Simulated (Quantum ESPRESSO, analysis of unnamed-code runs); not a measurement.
Computed results, one entry a study.

### CaZnF4 (I4_1/a):H_i (+1), modes by finite differences (Quantum ESPRESSO)

The cell holds 49 atoms: 8 Ca, 8 Zn, 32 F and 1 H. Its edges and angles: a = 7.423 Å, b = 7.423 Å, c = 10.968 Å, α = 90.0°, β = 90.0°, γ = 90.0°. It derives from CaZnF4. Nearest the centre at fractional (0.520, 0.610, 0.455): F24 at 0.64 Å, H49 at 1.38 Å, Zn16 at 1.53 Å, F35 at 2.41 Å, F39 at 2.51 Å, F32 at 2.52 Å, F46 at 2.54 Å, F25 at 2.61 Å. The cell carries charge +1.

| Quantity | Value |
| --- | --- |
| method | Quantum ESPRESSO plane-wave DFT, PBEsol, GBRV 1.5 PBEsol potentials; relaxation of all atoms of a defect supercell at fixed charge in a uniform background (and 2 further levels or steps) |
| program | Quantum ESPRESSO 7.5 and analysis of the unnamed code runs 0.2.0 |
| settings of one run | cutoff 612.256 eV, 240 bands, valence Zn: 20.0, Ca: 10.0, F: 7.0, H: 1.0 e, potential kinds Zn: us, Ca: us, F: us, H: us |
| cost | 31 runs, 48 min in all on 4 MPI ranks of Arm Neoverse V1, shared host (the runs of this entry) |
| notes | The cell carries charge +1 in a uniform background. Limits: harmonic modes at zero temperature, one cell at the zone centre, and PBEsol’s own bond lengths, which move frequencies by a few per cent; hydrogen in a bridge or a short hydrogen bond is strongly anharmonic, and modes on the outer displaced atoms depend on the cut. |
| atoms displaced | 5 |
| highest modes | 1849, 1374, 1057, 624 cm⁻¹ |
| highest mode lies on | H49, share 0.97 |

The highest mode lies at 1849 cm⁻¹, with a share of 0.97 on H49. In the relaxed cell the nearest neighbours of H49 are F24 at 1.12 Å, F39 at 1.17 Å and Zn16 at 2.35 Å.

[Hosts, paths, dates, database ids (printed as entryN), source tags and the programs' standing remarks are cut or masked in the printed files.]
